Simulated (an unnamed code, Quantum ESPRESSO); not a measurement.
# Angle-resolved view of the (100) face of CsCl-type LaMg (slab La2Mg3), part 3 of 3

Aim: the bands that angle-resolved photoemission would see on the (100) face of CsCl-type LaMg (slab La2Mg3), and the vacuum level. Spin–orbit coupling is left out of the bands unless a step names it.

The unnamed code and Quantum ESPRESSO 7.5; DFT, LDA+U, plane-wave PAW, default files, scalar-relativistic.

So far, work function, upper face (eV): step 3 (relaxing the atoms) 3.58.

### 4. Layer-resolved bands, DOS and potential (continued)

Regions along c: top from 12.4 to 18.8 Å, middle from 9.5 to 12.4 Å.

States with weight above 0.08 nearest the zero at M of the zone, within the window kept, -4.6 to 3.4 eV (levels that the program groups as degenerate share a row):

```csv
E (eV),"weight, total","weight, top","weight, middle"
-2.81,1.00,0.32,0.36
-2.17,1.00,0.42,0.17
-1.22,2.00,0.42,1.16
-0.05,2.00,0.87,0.25
0.51,1.00,0.25,0.51
0.83,1.00,0.35,0.29
1.06,2.00,0.73,0.55
1.70,1.00,0.44,0.12
2.41,1.00,0.45,0.10
3.34,1.00,0.41,0.17
```

States with weight above 0.08 nearest the zero at Γ of the zone, within the window kept, -4.6 to 3.4 eV (levels that the program groups as degenerate share a row):

```csv
E (eV),"weight, total","weight, top","weight, middle"
-3.74,1.00,0.46,0.08
-2.35,1.00,0.34,0.31
-1.32,1.00,0.40,0.20
-0.55,1.00,0.33,0.35
-0.51,1.00,0.36,0.28
-0.09,1.00,0.41,0.17
1.50,2.00,0.46,1.07
1.85,1.00,0.41,0.14
2.21,1.00,0.42,0.09
2.65,2.00,0.78,0.45
```

States with weight above 0.08 nearest the zero at X of the zone, within the window kept, -4.6 to 3.4 eV (levels that the program groups as degenerate share a row):

```csv
E (eV),"weight, total","weight, top","weight, middle"
-1.95,1.00,0.27,0.45
-1.87,1.00,0.41,0.19
-1.04,1.00,0.45,0.11
0.33,1.00,0.38,0.25
0.73,1.00,0.29,0.42
0.73,1.00,0.42,0.15
1.00,1.00,0.27,0.46
1.24,1.00,0.36,0.28
1.62,1.00,0.41,0.17
1.81,1.00,0.45,0.10
```

The largest force component on a free atom is 0.023 eV/Å, so the atoms are at rest for these settings too. The work function differs by 0.03 eV from that of the relaxation's coarser mesh, a measure of the mesh error. At the Fermi level the DOS is 4.40 states/eV a cell, and on the broadened curves La 5d holds 76 % of the total there.

### 5. Quantum ESPRESSO: self-consistent run

This step: DFT, LDA+U, plane waves, ultrasoft GBRV pseudopotentials, scalar-relativistic (Quantum ESPRESSO 7.5).

The main run's cell is run in Quantum ESPRESSO, with other potentials, to see which digits hang on the program.

Input file scf.in:

```
&control
  calculation = 'scf'
  prefix = 'pes'
  outdir = './tmp'
  pseudo_dir = './pp'
  tprnfor = .true.
/
&system
  ibrav = 0
  nat = 5
  ntyp = 2
  ecutwfc = 40.0
  ecutrho = 200.0
  occupations = 'smearing'
  nbnd = 37
  smearing = 'fd'
  degauss = 0.00367
/
&electrons
  conv_thr = 3e-08
  mixing_beta = 0.3
  electron_maxstep = 120
  mixing_mode = 'local-TF'
/
ATOMIC_SPECIES
Mg 24.3050 mg_lda_v1.4.uspp.F.UPF
La 138.9055 la_lda_v1.uspp.F.UPF
CELL_PARAMETERS angstrom
 3.965000000 0.000000000 0.000000000
 0.000000000 3.965000000 0.000000000
 0.000000000 0.000000000 21.930000000
ATOMIC_POSITIONS crystal
Mg 1.000000000 1.000000000 0.674738209
La 0.500000000 0.500000000 0.587155482
Mg 1.000000000 1.000000000 0.500000000
La 0.500000000 0.500000000 0.412844518
Mg 1.000000000 1.000000000 0.325261790
K_POINTS automatic
10 10 1 0 0 0
HUBBARD (ortho-atomic)
U La-4f 6
```

Launch:

```bash
> OMP_NUM_THREADS=1 mpirun -n 4 pw.x -nk 4 -in scf.in > scf.out
```

Numbers of over 12 decimals in the logs are rounded to 6 here.

The program printed:

```text
Program PWSCF v.7.5 starts

     This program is part of the open-source Quantum ESPRESSO suite
     for quantum simulation of materials; please cite
         "P. Giannozzi et al., J. Phys.:Condens. Matter 21 395502 (2009);
         "P. Giannozzi et al., J. Phys.:Condens. Matter 29 465901 (2017);
         "P. Giannozzi et al., J. Chem. Phys. 152 154105 (2020);
          URL
     in publications or presentations arising from this work. More details at

     Parallel version (MPI & OpenMP), running on       4 processor cores
     Number of MPI processes:                 4
     Threads/MPI process:                     1

     MPI processes distributed on     1 nodes
     236781 MiB available memory on the printing compute node when the environment starts

     Current dimensions of program PWSCF are:
     Max number of different atomic species (ntypx) = 10
     Max number of k-points (npk) =  40000
     Max angular momentum in pseudopotentials (lmaxx) =  4
     Message from routine setup:
     using ibrav=0 with symmetry is DISCOURAGED, use correct ibrav instead

 %%%%%%%%%%%%%%%%%%%%%%%%%%%%%%%%%%%%%%%%%%%%%%%%%%%%%%%%%%%%%%%%%%%%%%%%%%%%%%
     Error in routine offset_atom_wfc (1):
     Hubbard manifold with zero occupations is not allowed
 %%%%%%%%%%%%%%%%%%%%%%%%%%%%%%%%%%%%%%%%%%%%%%%%%%%%%%%%%%%%%%%%%%%%%%%%%%%%%%

     stopping ...
--------------------------------------------------------------------------
MPI_ABORT was invoked on rank 3 in communicator MPI_COMM_WORLD
  Errorcode: 1

NOTE: invoking MPI_ABORT causes Open MPI to kill all MPI processes.
You may or may not see output from other processes, depending on
exactly when Open MPI kills them.
--------------------------------------------------------------------------
--------------------------------------------------------------------------

"abort". This may have caused other processes in the application to be
terminated by signals sent by prterun (as reported here).
--------------------------------------------------------------------------
```

Hardware: 4 MPI ranks of Intel Xeon Platinum 8488C (Sapphire Rapids), shared host.

The run ended with an error.

The program's message: “Error in routine offset_atom_wfc (1): Hubbard manifold with zero occupations is not allowed”

### 6. What came out

```yaml
work_function: 3.61 eV
states_held_at_the_top: -2.01 eV at X (48 % on each face)
```

In words: The Fermi level of the (100) face of CsCl-type LaMg (slab La2Mg3) lies 3.61 eV below the vacuum. 1 level of weight over 0.3 between −3.0 and 3.0 eV at the labelled points keeps to the outer layers (over 36 % in the top region, under 6 % in the middle), as surface states do (in so thin a slab a quantum-well level with a node in the middle can look the same); it lies at -2.01 eV (X). At 21.2 eV the valence spectrum has its highest listed peaks within 10.8 eV at 0.3 eV (La 5d) and 2.1 eV (La 5d). At 1486.7 eV the valence spectrum has its highest listed peaks within 13 eV at 0.3 eV (La 5d) and 2.2 eV (La 5d), and the deeper La 5p line at 16.7 eV is higher still (without the spin–orbit splitting that a measurement shows). The shell named is the one with most of the intensity, cross sections included, not always the one with most states there. Small or evenly spaced maxima in the DOS and spectra can be ripples of the k-mesh or the slab's few quantum-well levels. Spin–orbit coupling is left out, which matters for the heavy atoms here. The slab's own atoms span 7.7 Å, so bulk bands appear as a few quantum-well levels, and states of the two faces can mix.

[Logs are printed without paths, hosts, clocks, repeated set-up lines and the standing remarks that a program may print on its own settings, such as how far it seeks lower states.]

[Hosts, paths, dates, database ids (printed as entryN), source tags and the programs' standing remarks are cut or masked in the printed files.]

[Maps of the electrostatic potential energy from the unnamed code leave out the sawtooth potential of an applied field or a dipole correction, so their vacuum need not be flat; work functions include it.]
